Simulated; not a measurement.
# Where V_Se puts its levels in the gap of ZnSe (F-43m)

Aim: at which Fermi levels does V_Se in ZnSe (F-43m) change its charge? The model is a cell of 54 host atoms with 1 Se taken out.

Program: an electronic-structure code. Level of theory: place-levels on r2SCAN runs: charge-transition levels and formation energies with image-charge correction and potential alignment at the atomic sites; PAW set soft_1. Results are calculated unless marked as measured.

## 1. Set-up

The cell holds 53 atoms: 27 Zn and 26 Se. Its edges and angles: a = 12.017 Å, b = 12.017 Å, c = 12.017 Å, α = 60.0°, β = 60.0°, γ = 60.0°. It derives from ZnSe (space group F-43m). Nearest the centre at fractional (0.417, 0.417, 0.417): Zn44 at 2.45 Å, Zn28 at 2.45 Å, Zn32 at 2.45 Å, Zn27 at 2.45 Å, Se33 at 4.01 Å, Se45 at 4.01 Å, Se29 at 4.01 Å, Se16 at 4.01 Å.

Screening for the image-charge correction: ε∞ = 7.48, ε0 = 10.54, computed on the host (DFPT, PBEsol, on the r2SCAN cell), and a cell off the functional's own equilibrium shifts the ionic part.

The cell's shortest repeat is 12.0 Å.

## 2. The runs of each charge state

A transition level is the Fermi level at which two charge states cost the same, so each charge needs its own total energy, at its own relaxed structure.

Each atom starts 0.05 Å or so off its site in a random direction: a symmetric start keeps its symmetry, and would miss off-centre moves and Jahn–Teller distortions. Forces are taken at one point at (¼, ¼, ¼). The cell holds 1 electron more than the neutral one, with a uniform background that keeps it neutral on the whole. The electron count is odd, so at least one spin is unpaired; this run locks the moment at 1 μB.

The sampling was tested on the host first: at the k-points planned (1x1x1 shifted 0.25 0.25 0.25) its energy lies 0.060 eV an atom from the dense-mesh value, so the final energies take a denser sampling.

One of the inputs; charge, spin and start change from state to state.

The input, qm1_M1.relax/input.yaml:

```yaml
crystal:
  lattice:
    - [0.0, 8.4973275, 8.4973275]
    - [8.4973275, 0.0, 8.4973275]
    - [8.4973275, 8.4973275, 0.0]
  atoms:
    - { symbol: Zn, position: [0.0, 0.0, 0.0] }
    - { symbol: Se, position: [0.08333333, 0.08333333, 0.08333333] }
[... 7 atom lines left out ...]
    - { symbol: Se, position: [0.08333333, 0.41666667, 0.41666667] }
[... 1 atom line left out ...]
    - { symbol: Se, position: [0.08333333, 0.41666667, 0.75] }
[... 3 atom lines left out ...]
    - { symbol: Se, position: [0.08333333, 0.75, 0.41666667] }
[... 5 atom lines left out ...]
    - { symbol: Se, position: [0.41666667, 0.08333333, 0.41666667] }
[... 1 atom line left out ...]
    - { symbol: Se, position: [0.41666667, 0.08333333, 0.75] }
[... 1 atom line left out ...]
    - { symbol: Se, position: [0.41666667, 0.41666667, 0.08333333] }
    - { symbol: Zn, position: [0.33333333, 0.33333333, 0.33333333] }
    - { symbol: Zn, position: [0.33333333, 0.33333333, 0.66666667] }
    - { symbol: Se, position: [0.41666667, 0.41666667, 0.75] }
[... 1 atom line left out ...]
    - { symbol: Se, position: [0.41666667, 0.75, 0.08333333] }
    - { symbol: Zn, position: [0.33333333, 0.66666667, 0.33333333] }
    - { symbol: Se, position: [0.41666667, 0.75, 0.41666667] }
    - { symbol: Zn, position: [0.33333333, 0.66666667, 0.66666667] }
[... 4 atom lines left out ...]
    - { symbol: Se, position: [0.75, 0.08333333, 0.41666667] }
[... 3 atom lines left out ...]
    - { symbol: Se, position: [0.75, 0.41666667, 0.08333333] }
    - { symbol: Zn, position: [0.66666667, 0.33333333, 0.33333333] }
    - { symbol: Se, position: [0.75, 0.41666667, 0.41666667] }
    - { symbol: Zn, position: [0.66666667, 0.33333333, 0.66666667] }
[... 1 atom line left out ...]
    - { symbol: Zn, position: [0.66666667, 0.66666667, 0.0] }
[... 1 atom line left out ...]
    - { symbol: Zn, position: [0.66666667, 0.66666667, 0.33333333] }
[... 2 atom lines left out ...]
    - { symbol: Se, position: [0.75, 0.75, 0.75] }
  host:
    repeats: [3, 3, 3]
    atoms:
      - { symbol: Zn, position: [0.0, 0.0, 0.0] }
      - { symbol: Se, position: [0.25, 0.25, 0.25] }
total_charge: -1
basis:
  ecutwfc: 500
  xc_grid: 2
hamiltonian:
  xc: r2scan
  pseudopotentials: { kind: paw, paw: { folder: soft_1 } }
kpoints:
  mp_grid: { grid: [1, 1, 1], shift: [0.25, 0.25, 0.25] }
magnetization:
  spin_polarized: true
  initial_magnetization: 1
  spin_locking: { lock_magnetization: hard }
scf:
  occupations: { method: fixed }
  max_iter: 100
output:
  forces: true
  charged_corrections:
    epsilon: 7.48
    static_epsilon: 10.54
    defect_position: [0.416667, 0.416667, 0.416667]
relax:
  f_tol: 0.02
  max_steps: 80
  random_displacement: { amplitude: 0.05, seed: 5556 }
checkpoint:
  write: "../qm1_M1.relax.run"
  compress: false
  write_wavefunctions: true
  write_every: 100000
```

Run with:

```console
> dft run input.yaml --threads 6 --pin off --max-ram 37683MiB --backend cuda --events-out ev --progress --plain --runs-dir out
```

The relaxed structure is kept and the sampling changed to a 2×2×2 shifted mesh.

The run of this state that the levels use, under r2SCAN:

The input, qm1_M1.point/input.yaml:

```yaml
crystal:
  checkpoint: "../qm1_M1.relax.run"
  host: checkpoint
total_charge: -1
basis:
  ecutwfc: 500
  xc_grid: 2
hamiltonian:
  xc: r2scan
  pseudopotentials: { kind: paw, paw: { folder: soft_1 } }
kpoints:
  mp_grid: { grid: [2, 2, 2], shift: [0.5, 0.5, 0.5] }
magnetization:
  spin_polarized: true
  initial_magnetization: 1
  spin_locking: { lock_magnetization: hard }
scf:
  occupations: { method: fermi_dirac, width: 0.01 }
  max_iter: 100
output:
  forces: true
  eigenvalues: true
  charged_corrections:
    epsilon: 7.48
    static_epsilon: 10.54
    defect_position: [0.416667, 0.416667, 0.416667]
  eigenstates: { localisation: true }
  populations: true
  efg: {}
checkpoint:
  read: "../qm1_M1.relax.run"
  write: "../qm1_M1.point.run"
  compress: false
  write_wavefunctions: false
  write_every: 100000
```

Relaxations under r2SCAN at one point at (¼, ¼, ¼); times on 1 × NVIDIA H100 80GB HBM3 with 6 threads of AMD EPYC 7R13 (Zen 3), shared host:

| charge | moment (μB) | occupations | outcome | steps | largest displacement against the far atoms (Å) | time |
| --- | --- | --- | --- | --- | --- | --- |
| −1 | 1 | fixed | converged | 17 | 0.87 | 44 s |
| 0 | 0 | fixed | converged | 10 | 0.55 | 16 s |
| +1 | 1 | fixed | converged | 7 | 0.35 | 20 s |
| +2 | 0 | fixed | converged | 5 | 0.58 | 14 s |

Single points under r2SCAN at a 2×2×2 shifted mesh; times on 1 × NVIDIA H100 80GB HBM3 with 6 threads of AMD EPYC 7R13 (Zen 3), shared host:

| charge | moment (μB) | occupations | outcome | time |
| --- | --- | --- | --- | --- |
| −1 | 1 | fermi-dirac | converged | 29 s |
| 0 | 0 | fermi-dirac | converged | 14 s |
| +1 | 1 | fermi-dirac | converged | 29 s |
| +2 | 0 | fermi-dirac | converged | 13 s |

Distances (Å) from the ideal centre to the nearest atoms after relaxation with r2SCAN:

| charge | moment (μB) | 1. | 2. | 3. | 4. | 5. | 6. |
| --- | --- | --- | --- | --- | --- | --- | --- |
| −1 | 1 | Zn 1.76 | Zn 1.97 | Zn 2.00 | Zn 2.15 | Se 3.82 | Se 3.82 |
| 0 | 0 | Zn 1.93 | Zn 1.94 | Zn 2.08 | Zn 2.94 | Se 3.86 | Se 3.88 |
| +1 | 1 | Zn 2.61 | Zn 2.61 | Zn 2.63 | Zn 2.81 | Se 3.99 | Se 3.99 |
| +2 | 0 | Zn 3.03 | Zn 3.03 | Zn 3.03 | Zn 3.04 | Se 4.01 | Se 4.02 |

## 3. place-levels, r2SCAN

A charged cell interacts with its images and the background, and its potential has another zero than the host's. place-levels removes the first by a point-charge model, screened by the static dielectric constant since the ions have relaxed around the charge, and the second by comparing potentials at atoms far from the defect.

The host is a run of the defect-free crystal in the same cutoffs, grids and k-points, so that basis and sampling errors cancel in part in the differences. The host is run in a cell of 2 atoms on a matching mesh. Its band edges are searched through the zone by a band path, so the gap is smaller than, or equal to, that on the mesh. Chemical potentials are energies per atom of Se (trigonal (grey) selenium), run with the same functional and cutoff.

The input, levels.point.yaml:

```yaml
host:
  run: host.point.run
states: [qm1_M1.point.run, q0.point.run, qp1_M1.point.run, qp2.point.run]
geometry_from:
  qm1_M1.point.run: qm1_M1.relax.run
  q0.point.run: q0.relax.run
  qp1_M1.point.run: qp1_M1.relax.run
  qp2.point.run: qp2.relax.run
  host.point.run: host.relax.run
chemical_potentials:
  Se:
    energy: -5478.140172
    dataset: "<sha256 of the dataset>"
epsilon: 7.48
static_epsilon: 10.54
vertical:
  - { from: qm1_M1.point.run, to: qm1_M1.point_neutral.run }
  - { from: qp1_M1.point.run, to: qp1_M1.point_neutral.run }
  - { from: qp2.point.run, to: qp2.point_neutral.run }
```

Run with:

```console
> dft place-levels levels.point.yaml -- --threads 6 --pin off --max-ram 37683MiB
```

Numbers of over 12 decimals in the logs are rounded to 6 here.

The log of the run:

```text
[... repeated set-up lines and file paths are left out, and long positions are rounded to six places ...]
(+2/+1) 1.528 eV above the valence edge, 0.334 eV under the conduction edge; not on the lower envelope
(+1/0) 0.738 eV above the valence edge, 1.124 eV under the conduction edge; not on the lower envelope
(0/-1) 2.017 eV above the valence edge, in the conduction band
(+2/0) 1.133 eV above the valence edge, 0.729 eV under the conduction edge: charges between them are lowest nowhere
formation energy of charge +2: +1.833 eV with the Fermi level at the valence edge
formation energy of charge +1: +3.362 eV with the Fermi level at the valence edge
formation energy of charge 0: +4.100 eV with the Fermi level at the valence edge
formation energy of charge -1: +6.117 eV with the Fermi level at the valence edge
vertical -1 to 0: no energy, since no alignment is typed
  the change from vertical[0].from (qm1_M1.point.run) to vertical[0].to (qm1_M1.point_neutral.run): by its potential at epsilon 7.48 it stands at 0.411 0.411 0.410, with an rms radius of about 2.0 Å (1.2 1.0 1.2 Å across the planes of the cell's vectors); [...]
vertical +1 to 0: no energy, since no alignment is typed
  the change from vertical[1].from (qp1_M1.point.run) to vertical[1].to (qp1_M1.point_neutral.run): by its potential at epsilon 7.48 it stands at 0.411 0.412 0.412, with an rms radius of about 0.9 Å (0.5 0.5 0.5 Å across the planes of the cell's vectors); [...]
vertical +2 to 0: no energy, since no alignment is typed
  the change from vertical[2].from (qp2.point.run) to vertical[2].to (qp2.point_neutral.run): by its potential at epsilon 7.48 it stands at 0.402 0.403 0.403, with an rms radius of about 2.6 Å (1.5 1.5 1.5 Å across the planes of the cell's vectors); [...]
  edges by r2scan, gap 1.862 eV; the host is sampled to repeats of 24.03 Å
  the defect's cells are sampled to repeats of 24.03 Å, like sampling
  charge +2: -232281.4504 eV with its correction of +0.150 eV, at epsilon 10.54, aligned at sites: -0.2938 eV, mean over 19 atomic sites at or beyond 6.01 Å from the host's site at [0.4166, 0.4166, 0.4166] by the defect at [0.4167, 0.4167, 0.4167], with [...]
  charge +1: -232273.6740 eV with its correction of -0.090 eV, at epsilon 10.54, aligned at sites: -0.2744 eV, mean over 19 atomic sites at or beyond 6.01 Å from the host's site at [0.4166, 0.4166, 0.4166] by the defect at [0.4167, 0.4167, 0.4167], with [...]
  charge 0: +0.000 eV for its dipole among its images, +0.000 omitted
  charge -1: -232258.4233 eV with its correction of +0.391 eV, at epsilon 10.54, aligned at sites: -0.2068 eV, mean over 19 atomic sites at or beyond 6.01 Å from the host's site at [0.4166, 0.4166, 0.4166] by the defect at [0.4167, 0.4167, 0.4167], with [...]
  of states[3] (qp2.point.run): it parts from the run that its charge is read beside by 2 carriers, of which the mean alone is read, by its potential at epsilon 7.48, taken for that of held ions (one typed too small widens it): that is narrow, but one of them [...]
  of states[2] (qp1_M1.point.run): stability_check_not_made
  of states[1] (q0.point.run): its alignment with the host at atomic sites is doubtful: the mean over the far sites moves by -0.0714 eV from their farther parts to their nearer, more than 0.05 eV. [...]
  of states[0] (qm1_M1.point.run): stability_check_not_made
  of vertical[0].from (qm1_M1.point.run): stability_check_not_made
  of vertical[1].from (qp1_M1.point.run): stability_check_not_made
  of vertical[2].from (qp2.point.run): it parts from the run that its charge is read beside by 2 carriers, of which the mean alone is read, by its potential at epsilon 7.48, taken for that of held ions (one typed too small widens it): that is narrow, but one [...]
  vertical[2].to (qp2.point_neutral.run): levels filled in part (TS 0.010 eV): its energy is of no whole electron's
```

Run time: 0.36 s. Hardware: 6 threads of AMD EPYC 7R13 (Zen 3), shared host.

Under r2SCAN the gap is 1.86 eV, (+2/+1) 1.53, (+1/0) 0.74, (0/−1) 2.02 (outside the gap) eV; the steps are inverted, so the lowest state changes at (+2/0) 1.13 eV.

Levels between the charges placed, in eV above the valence top:

|  | gap (eV) | (+2/+1) | (+1/0) | (0/−1) |
| --- | --- | --- | --- | --- |
| r2SCAN | 1.86 | 1.53 | 0.74 | 2.02 |

Corrections by state:

| charge | moment (μB) | image terms and alignment (eV) | band filling (eV) | ε used | over the lowest of its charge, as the program ranks them, band filling apart (eV) |
| --- | --- | --- | --- | --- | --- |
| +2 | 0.0 | 0.150 | - | 10.54 | 0.000 |
| +1 | 1.0 | -0.090 | - | 10.54 | 0.000 |
| 0 | 0.0 | 0.000 | - | - | 0.000 |
| −1 | 1.0 | 0.391 | - | 10.54 | 0.000 |

The charged structures listed were also run neutral, and place-levels reads from each pair, by the potential or the spins, how wide the charge is by which they differ; that can be the carrier of either run.

| charge | rms radius (Å) | spread where it is widest against the cell (Å) | wide from (Å) | reading |
| --- | --- | --- | --- | --- |
| +2 | 2.6 | 1.48 | 1.70 | narrow |
| +1 | 0.9 | 0.53 | 1.70 | narrow |
| −1 | 2.0 | 1.23 | 1.70 | narrow |

The neutral runs of these pairs need not share the spin of the lowest neutral state, and very wide values only mean spread over the cell.

From the program's caveats on the states, each cut to its opening words:

- charge +2: it parts from the run that its charge is read beside by 2 carriers, of which the mean alone is read, by its potential at epsilon 7.48, taken for that of held [...]
- charge +2: its alignment with the host at atomic sites is doubtful: the mean over the far sites moves by -0.0816 eV from their farther parts to their nearer, more than [...]
- charge +1 (1 μB), −1 (1 μB): flagged: stability check not made
- charge 0: its alignment with the host at atomic sites is doubtful: the mean over the far sites moves by -0.0714 eV from their farther parts to their nearer, more than [...]

Chemical potentials of the elements' reference phases, run alike. Formation energy by charge state (elemental references; gap 1.86 eV):

| charge | at valence top (eV) | at conduction bottom (eV) | correction included (eV) |
| --- | --- | --- | --- |
| +2 | 1.83 | 5.56 | 0.15 |
| +1 | 3.36 | 5.22 | -0.09 |
| 0 | 4.10 | 4.10 | 0.00 |
| −1 | 6.12 | 4.25 | 0.39 |

(Fermi level (eV), lowest formation energy (eV)): (0.00, 1.83), (0.17, 2.17), (0.34, 2.51), (0.51, 2.85), (0.68, 3.19), (0.85, 3.52), (1.02, 3.87), (1.19, 4.10), (1.35, 4.10), (1.52, 4.10), (1.69, 4.10), (1.86, 4.10)

## 4. place-levels, PBEsol

PBEsol on the same structure is run to see how far the result rests on the functional, though not on the errors that semilocal functionals share.

qm1_M1.pbesol/input.yaml, as its differences from qm1_M1.point/input.yaml of step 2:

```diff
@@ -5,7 +5,7 @@
 basis:
-  ecutwfc: 500
+  ecutwfc: 420
   xc_grid: 2
 hamiltonian:
-  xc: r2scan
-  pseudopotentials: { kind: paw, paw: { folder: soft_1 } }
+  xc: pbesol
+  pseudopotentials: { kind: paw, paw: { folder: soft_1 }, xc_functional: pbe }
 kpoints:
@@ -30,4 +30,3 @@
 checkpoint:
-  read: "../qm1_M1.relax.run"
-  write: "../qm1_M1.point.run"
+  write: "../qm1_M1.pbesol.run"
   compress: false
```

The job ended after 21 s (1 × NVIDIA H100 80GB HBM3 with 6 threads; peak memory 3.1 GiB).

The input, levels.pbesol.yaml:

```yaml
host:
  run: host.pbesol.run
states: [qm1_M1.pbesol.run, q0.pbesol.run, qp1_M1.pbesol.run, qp2.pbesol.run]
geometry_from:
  qm1_M1.pbesol.run: qm1_M1.relax.run
  q0.pbesol.run: q0.relax.run
  qp1_M1.pbesol.run: qp1_M1.relax.run
  qp2.pbesol.run: qp2.relax.run
  host.pbesol.run: host.relax.run
chemical_potentials:
  Se:
    energy: -5424.216155
    dataset: "<sha256 of the dataset>"
```

Run with:

```console
> dft place-levels levels.pbesol.yaml -- --threads 6 --pin off --max-ram 37683MiB
```

The log of the run:

```text
(+2/+1) 1.375 eV above the valence edge, in the conduction band; not on the lower envelope
[...]
(0/-1) 1.794 eV above the valence edge, in the conduction band
[...]
formation energy of charge +2: +1.820 eV with the Fermi level at the valence edge
formation energy of charge +1: +3.196 eV with the Fermi level at the valence edge
formation energy of charge 0: +3.828 eV with the Fermi level at the valence edge
formation energy of charge -1: +5.621 eV with the Fermi level at the valence edge
  edges by pbesol, gap 1.167 eV; the host is sampled to repeats of 24.03 Å
[... the lines on each state left out ...]
```

The job ended after 0.2 s (6 threads).

Under PBEsol the gap is 1.17 eV, (+2/+1) 1.38 (outside the gap), (+1/0) 0.63, (0/−1) 1.79 (outside the gap) eV; the steps are inverted, so the lowest state changes at (+2/0) 1.00 eV; the stage before (r2SCAN) gave a gap of 1.86 eV and levels within 0.22 eV of these.

## 5. Cost and result

Levels between neighbouring charges, in eV above each run's own valence top:

|  | gap (eV) | (+2/+1) | (+1/0) | (0/−1) | GPU time a state at this stage (restarts are quicker than cold starts) |
| --- | --- | --- | --- | --- | --- |
| r2SCAN, 2×2×2 shifted mesh | 1.86 | 1.53 | 0.74 | 2.02 | 21 s |
| PBEsol on r2SCAN structures, 2×2×2 shifted mesh | 1.17 | 1.38 | 0.63 | 1.79 | 15 s |

## 6. Outcome

```
gap of the host                                                             : 1.86 eV (r2SCAN)
level (plus 2/plus 1)                                                       : 1.53 eV above the valence top, not a change between lowest states
level (plus 1/0)                                                            : 0.74 eV above the valence top, not a change between lowest states
level (0/minus 1)                                                           : 2.02 eV above the valence top, past the conduction bottom
level (plus 2/0)                                                            : 1.13 eV above the valence top
lowest of the charges placed, just above the valence top (0.02 eV)          : +2
lowest of the charges placed, just below the conduction bottom (0.02 eV)    : 0
lowest formation energy at mid-gap of the charges run, elemental references : 3.70 eV
```

What this shows: Of the charges placed (−1, 0, +1 and +2), the lowest changes at 1.13 eV (+2/0) above the valence top, in a gap of 1.86 eV. (+2/0) passes over charge +1, which lies 0.40 eV above the two there; a lower structure or spin state of it, if missed, would change that. Charges above +2 were not placed, so these runs say nothing of levels that involve them. States placed: +2 at 0 μB; +1 at 1 μB; 0 at 0 μB; −1 at 1 μB. Other spin states or structures, where not listed, weren't placed. The program doubts the alignment of potentials for at least one state, a sign that the cell is small. Keep in mind: r2SCAN makes the gap too small and tends to spread out bound carriers; force components of up to 0.11 eV/Å remain in a run at the final settings.

[Logs are printed without paths, hosts, clocks, repeated set-up lines and the standing remarks that a program may print on its own settings, such as how far it seeks lower states.]

[Hosts, paths, dates, database ids (printed as entryN), source tags and the programs' standing remarks are cut or masked in the printed files.]

[Where a table of states has a column of steps, it counts the stored structures, which are thinned; the runs took as many ionic steps or more.]

[A defect's name tells the site on which it was built; relaxed atoms can leave that site.]

[For some hosts the program warned that the k-mesh of the response run may be too coarse for force constants and the static dielectric constant; such warnings are not shown here.]
